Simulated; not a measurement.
## SiC (Moissanite 3C, F-43m): optical mode 2 T2, singlet against strain, fitted and tested on a withheld row

System: SiC (Moissanite 3C, F-43m), 1 C and 1 Si in the cell. From the study “SiC (Moissanite 3C, F-43m) under uniaxial strain along [001]”.

Method: DFT LDA, scalar-relativistic, plane waves, PAW; PAW set soft_1. Settings shared by all rows: cutoff 420 eV. These are harmonic frequencies at zero temperature: anharmonic shifts, linewidths and thermal expansion are left out. The PAW files were made for PBE; the program adapts parts of them to the functional of the run, but their partial waves stay those of PBE, an approximation that was not tested in this session. Only the zone centre was solved, so an instability at another wavevector cannot show here.

Without the LO-TO term; optical modes are counted from below at rest and tracked from member to member by their patterns, and modes that stay within 0.3 cm⁻¹ of each other stand once; labels, where given, are those at rest; the edges not held and the atoms are relaxed in each cell.

Results; the value marked ? is withheld:

```csv
strain (%),"optical mode 2 T2, singlet (cm⁻¹)"
-4,?
-3,802.16
-2,801.45
-1,800.01
0,797.81
1,794.84
2,791.15
3,786.71
4,781.52
```

Choose a law, fit it, and give the withheld optical mode 2 T2, singlet (strain = -4 %).

**Law.** A mode that keeps its pattern shifts smoothly with strain, linearly at first; a cubic holds the slope and its change. In symbols, ω = c0 + c1 x + c2 x² + c3 x³, x in %, with optical mode 2 T2, singlet in cm⁻¹.

**Fit.** Least squares on 8 rows gives c0 = 797.802, c1 = -2.5785, c2 = -0.37444 and c3 = 3.7879e-4.

```csv
strain (%),computed,fit,computed − fit
-3,802.16,802.157,0.003
-2,801.45,801.458,-0.008
-1,800.01,800.006,0.004
0,797.81,797.802,0.008
1,794.84,794.849,-0.009
2,791.15,791.150,0.000
3,786.71,786.707,0.003
4,781.52,781.521,-0.001
```

At zero strain the mode shifts by -2.58 cm⁻¹, or -0.323 %, for each percent of strain.

**Prediction.** At strain = -4 % the law predicts 802.101 cm⁻¹. The computed value is 802.15 cm⁻¹, 0.049 above the prediction (under 0.1 % of it). The row lies beyond the fitted rows, so this is an extrapolation. The miss is 8.7 times the rms residual of the fit, 0.006.

Wall times in the study that this comes from, which may hold more runs than are used here (LDA, SiC, 2 atoms, cutoff 420 eV), all on 4 threads of Arm Neoverse V2, shared host:

| run | k-mesh | runs | wall time |
| --- | --- | --- | --- |
| cell relaxation | 10×10×10 | 1 | 1.7 s |
| cell relaxation | 12×12×12 | 9 | 1.7 to 5 s each |
| DFPT phonons | 12×12×12 | 9 | 9.1 to 29 s each |

[Logs are printed without paths, hosts, clocks, repeated set-up lines and the standing remarks that a program may print on its own settings, such as how far it seeks lower states.]

[Hosts, paths, dates, database ids (printed as entryN), source tags and the programs' standing remarks are cut or masked in the printed files.]
